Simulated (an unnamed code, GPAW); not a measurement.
**Polarisability and absorbance of two-dimensional TiI2 (model structure)**

Wanted: the polarisability per area and the absorbance of a TiI2 (model structure) sheet. The structure is a model built here, which may or may not match a known phase. The cell is first relaxed with the unnamed code.

Method: DFT, PBE, plane-wave PAW (GPAW data sets), scalar-relativistic, RPA, optical limit, in GPAW 26.7.0.

## Step 1: Starting point

The cell holds 3 atoms: 2 I and 1 Ti. Cell: a = 3.939 Å, b = 3.939 Å, c = 30.847 Å, α = 90.0°, β = 90.0°, γ = 120.0°. All Br replaced by I in a single layer of TiBr2. Vacuum lies along c. The height across the vacuum is the one that the program set for its solve, not the one typed.

## Step 2: Relaxation

The structure was built or cut out here, so it is relaxed before any spectrum is computed.

This step: DFT, PBE, plane-wave PAW, default files, scalar-relativistic, relaxation (unnamed code).

Input file input.yaml:

```yaml
crystal:
  lattice:
    - [3.9392795002, 0.0, 0.0]
    - [-1.9696397501, 3.4115161198, 0.0]
    - [0.0, 0.0, 19.246]
  atoms:
    - { symbol: I, position: [0.0, 0.0, 0.59153936] }
    - { symbol: I, position: [0.6666666667, 0.3333333333, 0.40846064] }
    - { symbol: Ti, position: [0.3333333333, 0.6666666667, 0.5] }
  periodic: [true, true, false]
kpoints:
  mp_grid: { grid: [7, 7, 1] }
scf:
  occupations: { method: fermi_dirac, width: 0.05 }
hamiltonian:
  xc: pbe
output:
  forces: true
  stress: true
relax:
  f_tol: 0.02
  max_steps: 50
  cell: {}
```

Run with:

```bash
$ dft run input.yaml --threads 1 --pin off --max-ram 4096MiB --backend cpu --events-out ev --progress --plain --runs-dir out
```

Numbers of over 12 decimals in the logs are rounded to 6 here.

Output:

```text
Warning: crystal.periodic: the lattice vector that does not repeat stood 0.000° off the slab's normal, 19.246 Å along it as the deck builds it. The run solves the slab on a vector along the normal, 30.847 Å long, with every atom where it was (on the deck's vector they left 15.72 Å outside them, and the widest stretch free of ions among them is 1.76 Å). A fractional position that the run reports is one of the run's ce [...]
crystal.periodic: the lattice vector that does not repeat stood 0.000° off the slab's normal, 19.246 Å along it as the deck builds it. The run solves the slab on a vector along the normal, 30.847 Å long, with every atom where it was (on the deck's vector they left 15.72 Å outside them, and the widest stretch free of ions among them is 1.76 Å). A fractional position that the run reports is one of the run's cell, which [...]
Engine: dft, aarch64-unknown-linux-gnu
Pseudopotentials: kind: paw
Pseudopotential: I, paw, valence charge 17, recommended cutoff 420 eV (normal), I.paw
Pseudopotential: Ti, paw, valence charge 12, recommended cutoff 420 eV (normal), Ti.paw
Functional definition: PBE
  parameter kappa = 0.804
  parameter beta = 0.066725
  exchange = pbe_x(kappa = kappa, mu = beta*pi^2/3)
  correlation = pbe_c(beta = beta)
Crystal: 3 atoms, lattice volume = 414.551 Å³
Basis set: ecut = 420 eV, 8203 PW (Γ), exchange–correlation on 54×54×432 points (8 copies of the dense FFT grid, shifted against one another)
Bands: 28, of which v1, the nominal top of the filled ones, is band 23 counted from 1 (22 counted from 0)
Symmetry: 12 space group operations
Space group: P-3m1 (ITA 164), of the structure as read, at distance tolerance 7.5e-5 Å
k-points: 8 of 49
Non-local potential: I, projectors of the file, l = 0: 2, l = 1: 2, l = 2: 2, l = 3: 2
Non-local potential: Ti, projectors of the file, l = 0: 3, l = 1: 2, l = 2: 3, l = 3: 1
PAW form: soft (Blöchl's): semilocal exchange-correlation on the pseudo side does not see the compensation charge
PAW one-centre angular grid: I, 590 points (default); XC on 64 Gauss nodes
PAW one-centre angular grid: Ti, 590 points (default); XC on 64 Gauss nodes
Initial density: superposition of atomic densities (neutral atoms: chi_scale 0, normalization atom), corrected by the library's trained network
Initial wavefunctions: pseudopotential atomic-orbital guess
Functional: x = pbe(κ = 0.804, μ = 0.219515), c = pbe(β = 0.066725)
SCF iter   1: F=—  HF=-17527.300267 eV  |F-HF|=—  |Δ(HF+E_count)|=         —  Δρ=1.53e-3  dr2=4.10e-2  ethr=1.77e-3  ⟨swp⟩=14.2  Hψ=1494  notcnv=0
preconditioner: auto → LDOS  [metal: Δε(μ)=0.117 eV  Ē_g=7.353 eV  σ=0.050 eV  W_gap=0.47  n_scr=48 (ndim 8)  ℏωp=7.7 eV  f_vac=0.756  D(μ)=2.64/eV (n_scr^D=10)  β→1.0]
SCF iter   2: F=—  HF=-17527.297057 eV  |F-HF|=—  |Δ(HF+E_count)|=   3.21e-3  Δρ=1.31e-3  dr2=2.16e-2  ethr=8.91e-5  ⟨swp⟩=5.1  Hψ=647  notcnv=0
SCF iter   3: F=—  HF=-17527.292403 eV  |F-HF|=—  |Δ(HF+E_count)|=   4.65e-3  Δρ=4.25e-4  dr2=1.50e-3  ethr=4.69e-5  ⟨swp⟩=3.0  Hψ=486  notcnv=0
SCF iter   4: F=—  HF=-17527.292105 eV  |F-HF|=—  |Δ(HF+E_count)|=   2.97e-4  Δρ=9.08e-5  dr2=4.32e-5  ethr=3.26e-6  ⟨swp⟩=3.5  Hψ=533  notcnv=0
SCF iter   5: F=—  HF=-17527.292203 eV  |F-HF|=—  |Δ(HF+E_count)|=   9.77e-5  Δρ=3.33e-5  dr2=6.21e-6  ethr=9.39e-8  ⟨swp⟩=2.9  Hψ=334  notcnv=0
SCF iter   6: F=—  HF=-17527.292207 eV  |F-HF|=—  |Δ(HF+E_count)|=   3.97e-6  Δρ=1.15e-5  dr2=3.94e-7  ethr=1.35e-8  ⟨swp⟩=2.8  Hψ=334  notcnv=0
SCF iter   7: F=-17527.292207 eV  HF=-17527.292207 eV  |F-HF|=5.47e-8  |Δ(HF+E_count)|=   2.51e-7  Δρ=3.03e-6  dr2=2.14e-8  ethr=2.17e-10  ⟨swp⟩=7.5  Hψ=1032  notcnv=0
SCF 1 converged in 7 iterations: F = -17527.292207 eV  dr2 = 2.14e-8
  greatest PAW one-centre occupation: 0.999 electrons in one spin orbital (limit 2), on the I atom at site 1 (counted from 0), in its partial waves of l = 2
relax step   1: F+E_penalty+E_count = -17527.29220726 eV  Δ(F+E_penalty+E_count) = +0.000e0 eV  max|allowed force component| = 2.176e-1 eV/Å  Δτ_max = 0.0000 Å  P = -1.401 N/m  Ω = 414.551 Å³  fix = [c, alpha, beta]  reactions: c +0.000 N/m  (7 SCF iters, dr2 threshold 1.00e-7 eV, accepted)
Crystal: 3 atoms, lattice volume = 405.671 Å³
Basis set: ecut = 420 eV, 8035 PW (Γ), exchange–correlation on 54×54×432 points (8 copies of the dense FFT grid, shifted against one another)
Initial density: handed on by an earlier stage of this run
Initial wavefunctions: those handed on with the density
iter 1 solved again at ethr=8.59e-5 eV; its pass at ethr=3.10e-3 eV (dr2=3.95e-2 eV) is discarded
SCF iter   1: F=—  HF=-17527.316681 eV  |F-HF|=—  |Δ(HF+E_count)|=         —  Δρ=1.86e-3  dr2=4.00e-2  ethr=8.59e-5  ⟨swp⟩=2.1  Hψ=1578  notcnv=0
preconditioner: auto → LDOS  [metal: Δε(μ)=0.108 eV  Ē_g=7.496 eV  σ=0.050 eV  W_gap=0.43  n_scr=36 (ndim 8)  ℏωp=7.8 eV  f_vac=0.760  D(μ)=2.45/eV (n_scr^D=10)  β→1.0]
SCF iter   2: F=—  HF=-17527.312587 eV  |F-HF|=—  |Δ(HF+E_count)|=   4.09e-3  Δρ=1.09e-3  dr2=9.30e-3  ethr=8.59e-5  ⟨swp⟩=3.2  Hψ=398  notcnv=0
SCF iter   3: F=—  HF=-17527.310992 eV  |F-HF|=—  |Δ(HF+E_count)|=   1.59e-3  Δρ=4.28e-4  dr2=1.87e-3  ethr=2.02e-5  ⟨swp⟩=3.0  Hψ=519  notcnv=0
SCF iter   4: F=—  HF=-17527.310705 eV  |F-HF|=—  |Δ(HF+E_count)|=   2.87e-4  Δρ=1.36e-4  dr2=1.46e-4  ethr=4.06e-6  ⟨swp⟩=3.8  Hψ=494  notcnv=0
SCF iter   5: F=—  HF=-17527.310789 eV  |F-HF|=—  |Δ(HF+E_count)|=   8.40e-5  Δρ=5.73e-5  dr2=1.15e-5  ethr=3.18e-7  ⟨swp⟩=2.6  Hψ=270  notcnv=0
SCF iter   6: F=—  HF=-17527.310793 eV  |F-HF|=—  |Δ(HF+E_count)|=   4.46e-6  Δρ=1.13e-5  dr2=3.86e-7  ethr=2.51e-8  ⟨swp⟩=2.9  Hψ=359  notcnv=0
SCF iter   7: F=-17527.310794 eV  HF=-17527.310794 eV  |F-HF|=7.96e-8  |Δ(HF+E_count)|=   5.79e-7  Δρ=3.04e-6  dr2=2.19e-8  ethr=6.52e-10  ⟨swp⟩=7.0  Hψ=943  notcnv=0
SCF 2 converged in 7 iterations: F = -17527.310794 eV  dr2 = 2.19e-8
relax step   2: F+E_penalty+E_count = -17527.31079397 eV  Δ(F+E_penalty+E_count) = -1.859e-2 eV  max|allowed force component| = 1.532e-1 eV/Å  Δτ_max = 0.0428 Å  P = -0.245 N/m  Ω = 405.671 Å³  energy of the carried Pulay correction = +2.112e-4 eV  fix = [c, alpha, beta]  reactions: c -0.000 N/m  (7 SCF iters, dr2 threshold 3.00e-7 eV, accepted)
Crystal: 3 atoms, lattice volume = 398.818 Å³
Basis set: ecut = 420 eV, 7879 PW (Γ), exchange–correlation on 54×54×432 points (8 copies of the dense FFT grid, shifted against one another)
iter 1 solved again at ethr=2.64e-6 eV; its pass at ethr=3.10e-3 eV (dr2=1.21e-3 eV) is discarded
SCF iter   1: F=—  HF=-17527.319947 eV  |F-HF|=—  |Δ(HF+E_count)|=         —  Δρ=8.71e-4  dr2=1.34e-3  ethr=2.64e-6  ⟨swp⟩=3.1  Hψ=1778  notcnv=0
preconditioner: auto → LDOS  [insulator: Δε(μ)=0.154 eV  Ē_g=7.563 eV  σ=0.050 eV  W_gap=0.53  n_scr=36 (ndim 8)  ℏωp=7.9 eV  f_vac=0.757  D(μ)=2.21/eV (n_scr^D=8)  ε∞_Penn≈2.1  β→1.0]
SCF iter   2: F=—  HF=-17527.319913 eV  |F-HF|=—  |Δ(HF+E_count)|=   3.36e-5  Δρ=1.47e-4  dr2=2.45e-4  ethr=2.64e-6  ⟨swp⟩=2.5  Hψ=333  notcnv=0
SCF iter   3: F=—  HF=-17527.320023 eV  |F-HF|=—  |Δ(HF+E_count)|=   1.10e-4  Δρ=1.31e-4  dr2=1.55e-4  ethr=5.32e-7  ⟨swp⟩=3.0  Hψ=454  notcnv=0
SCF iter   4: F=—  HF=-17527.319986 eV  |F-HF|=—  |Δ(HF+E_count)|=   3.70e-5  Δρ=3.28e-5  dr2=6.03e-6  ethr=3.37e-7  ⟨swp⟩=3.0  Hψ=443  notcnv=0
SCF iter   5: F=—  HF=-17527.319989 eV  |F-HF|=—  |Δ(HF+E_count)|=   2.51e-6  Δρ=1.13e-5  dr2=6.02e-7  ethr=1.31e-8  ⟨swp⟩=3.1  Hψ=490  notcnv=0
SCF iter   6: F=-17527.319989 eV  HF=-17527.319989 eV  |F-HF|=5.57e-8  |Δ(HF+E_count)|=   5.79e-7  Δρ=2.28e-6  dr2=1.91e-8  ethr=6.52e-10  ⟨swp⟩=7.2  Hψ=930  notcnv=0
SCF 3 converged in 6 iterations: F = -17527.319989 eV  dr2 = 1.91e-8
relax step   3: F+E_penalty+E_count = -17527.31998937 eV  Δ(F+E_penalty+E_count) = -9.195e-3 eV  max|allowed force component| = 3.026e-2 eV/Å  Δτ_max = 0.0338 Å  P = -0.160 N/m  Ω = 398.818 Å³  energy of the carried Pulay correction = +3.773e-4 eV  fix = [c, alpha, beta]  reactions: c -0.000 N/m  (6 SCF iters, dr2 threshold 3.00e-7 eV, accepted)
[...]
relax step   4: F+E_penalty+E_count = -17527.32112535 eV  Δ(F+E_penalty+E_count) = -1.136e-3 eV  max|allowed force component| = 1.317e-4 eV/Å  Δτ_max = 0.0119 Å  P = -0.043 N/m  Ω = 395.476 Å³  energy of the carried Pulay correction = +4.594e-4 eV  fix = [c, alpha, beta]  reactions: c -0.000 N/m  (6 SCF iters, dr2 threshold 5.72e-8 eV, accepted)
Initial wavefunctions: pseudopotential atomic-orbital guess (no wavefunctions were taken with the density)
iter 1 solved again at ethr=2.10e-7 eV; its pass at ethr=3.10e-3 eV (dr2=9.67e-5 eV) is discarded
SCF iter   1: F=—  HF=-17527.320537 eV  |F-HF|=—  |Δ(HF+E_count)|=         —  Δρ=1.91e-5  dr2=2.31e-7  ethr=2.10e-7  ⟨swp⟩=6.0  Hψ=2384  notcnv=0
preconditioner: auto → LDOS  [insulator: Δε(μ)=0.147 eV  Ē_g=7.552 eV  σ=0.050 eV  W_gap=0.52  n_scr=36 (ndim 8)  ℏωp=7.9 eV  f_vac=0.756  D(μ)=2.18/eV (n_scr^D=8)  ε∞_Penn≈2.1  β→1.0]
SCF iter   2: F=—  HF=-17527.320613 eV  |F-HF|=—  |Δ(HF+E_count)|=   7.61e-5  Δρ=6.90e-6  dr2=1.45e-7  ethr=5.03e-10  ⟨swp⟩=4.1  Hψ=556  notcnv=0
SCF iter   3: F=—  HF=-17527.320613 eV  |F-HF|=—  |Δ(HF+E_count)|=   8.43e-8  Δρ=2.10e-6  dr2=9.44e-9  ethr=3.16e-10  ⟨swp⟩=2.9  Hψ=425  notcnv=0
SCF iter   4: F=—  HF=-17527.320613 eV  |F-HF|=—  |Δ(HF+E_count)|=   2.61e-8  Δρ=6.48e-7  dr2=1.91e-9  ethr=2.05e-11  ⟨swp⟩=3.0  Hψ=511  notcnv=0
SCF iter   5: F=—  HF=-17527.320613 eV  |F-HF|=—  |Δ(HF+E_count)|=   8.59e-9  Δρ=2.90e-7  dr2=3.39e-10  ethr=4.14e-12  ⟨swp⟩=3.4  Hψ=480  notcnv=0
SCF iter   6: F=—  HF=-17527.320613 eV  |F-HF|=—  |Δ(HF+E_count)|=   1.39e-9  Δρ=8.95e-8  dr2=4.93e-11  ethr=1.00e-12  ⟨swp⟩=3.9  Hψ=486  notcnv=0
SCF iter   7: F=-17527.320613 eV  HF=-17527.320613 eV  |F-HF|=6.55e-11  |Δ(HF+E_count)|=   1.06e-9  Δρ=2.39e-8  dr2=2.28e-12  ethr=1.00e-12  ⟨swp⟩=9.0  Hψ=1283  notcnv=0
SCF 5 converged in 7 iterations: F = -17527.320613 eV  dr2 = 2.28e-12
relax step   5: F+E_penalty+E_count = -17527.32061280 eV  Δ(F+E_penalty+E_count) = +5.126e-4 eV  max|allowed force component| = 2.348e-4 eV/Å  Δτ_max = 0.0000 Å  P = -0.041 N/m  Ω = 395.476 Å³  fix = [c, alpha, beta]  reactions: c -0.000 N/m  stress off target by 4.07e-2 N/m on what of the cell is left free  SCF on the basis re-selected at this cell (its energy is not comparable with the rows above)  (7 SCF iters)
basis re-selected at this cell: Δ(F+E_penalty+E_count) = +5.126e-4 eV, ΔP = +0.003 N/m vs the last step (what re-selecting the basis moved, of the pressure what is left beyond the Pulay correction that the steps carried, after the strain that the cell walked since its last selection, with what the two solves' SCF thresholds leave and, on support functions, any second-order correction that the steps lacked; it is no m [...]
SCF converged after 7 iterations
Free energy (F): -17527.320613 eV
Harris-Foulkes:  -17527.320613 eV  (|F-HF|=6.55e-11)
Internal energy: -17527.301399 eV  (E = F + TS)
E sigma→0 (E₀):  -17527.311006 eV
Entropy (-TS):   -0.019214 eV (-6.405 meV/atom)
Fermi energy:    -3.523264 eV
--- Per-component energies (eV) ---
  E_band       = -1521.042580
  E_kinetic    = 649.904609
  E_local      = -92233.670060  (includes V_loc(G=0)·N_el)
  E_nonlocal   = -170.349354
  E_hartree    = 45808.825121
  E_xc         = -352.953022
  E_vxc        = -378.399760  (∫ρ·V_xc dr)
  E_paw        = -10681.668400  (= ΣΔE_a)
  E_vpaw       = -1006.178376  (= ΣTr[D̂ρ^β])
  E_aug_tail   = 0.000108  (compensation charges beyond the density's cutoff)
  E_ewald      = 39452.609599
  E_smearing   = -0.019214  (= −TS)
  E_closure    = 0.000000  (closes the sum)
  Σ components = -17527.320613   (vs F -17527.320613, Δ=0.00e0)
--- Forces (eV/Å), atoms counted from 1 ---
  atom   1  I     -0.00000000     0.00000000     0.00023483
  atom   2  I      0.00000000    -0.00000000    -0.00023483
  atom   3  Ti    -0.00000000     0.00000000     0.00000000
  max |Σ_I F_I| component: 1.16e-18 eV/Å
--- 2D stress c σ (N/m, compression-positive) ---
       -0.040745       0.000000       0.000000
        0.000000      -0.040745      -0.000000
        0.000000      -0.000000      -0.000000
  P = ½ c Tr σ = -0.0407 N/m
--- Relaxed structure (4 steps of the walk, 4 accepted, 1 SCFs on fresh bases) ---
  F+E_penalty+E_count = -17527.32061280 eV   max|allowed force component| = 2.348e-4 eV/Å   (the final SCF, on the basis selected at the relaxed cell)
  cell:  # Å, volume = 395.4760 Å³
    - [3.847581, 0.0, 0]
    - [-1.923791, 3.332103, 0]
    - [0, 0, 30.84706609024]
  atoms:
    - { symbol: I, position: [0, 0, 0.369164] }
    - { symbol: I, position: [0.666667, 0.333333, 0.254753] }
    - { symbol: Ti, position: [0.333333, 0.666667, 0.311958] }
```

Elapsed: 26 s, on 1 thread of Arm Neoverse V2, shared host; peak memory 0.57 GiB.

With the open boundary the program solves in a cell lengthened to 30.8 Å along the normal; volumes below are of that cell.

Relaxation path:

```csv
step,energy less that of the first step (eV),largest force component (eV/Å),volume (Å³)
1,0.0000,0.2176,414.55
2,-0.0186,0.1532,405.67
3,-0.0278,0.0303,398.82
4,-0.0289,0.0001,395.48
5*,-0.0284,0.0002,395.48
```

Relaxation steps marked * repeat the geometry before them on a plane-wave basis chosen anew for their cell, so energy and pressure can jump there.

Forces are held to the 12 operations that the run works with; a distortion that breaks them can't arise in this run.

```csv
cell as run,before,after,change
a (Å),3.939,3.848,-2.3 %
b (Å),3.939,3.848,-2.3 %
```

Final coordinates:

```xyz
3
Lattice="3.8476 0.0000 0.0000 -1.9238 3.3321 0.0000 0.0000 0.0000 30.8471" Properties=species:S:1:pos:R:3
I     0.0000    0.0000   11.3876
I     1.9238    1.1107    7.8584
Ti    0.0000    2.2214    9.6230
```

The relaxation ends with a largest force component of 2.3e-4 eV/Å.

(Part 1 of 2 ends here.)

[Machine, clock and banner lines and Python warnings are left out of the logs.]

[Logs are printed without paths, hosts, clocks, repeated set-up lines and the standing remarks that a program may print on its own settings, such as how far it seeks lower states.]

[Hosts, paths, dates, database ids (printed as entryN), source tags and the programs' standing remarks are cut or masked in the printed files.]
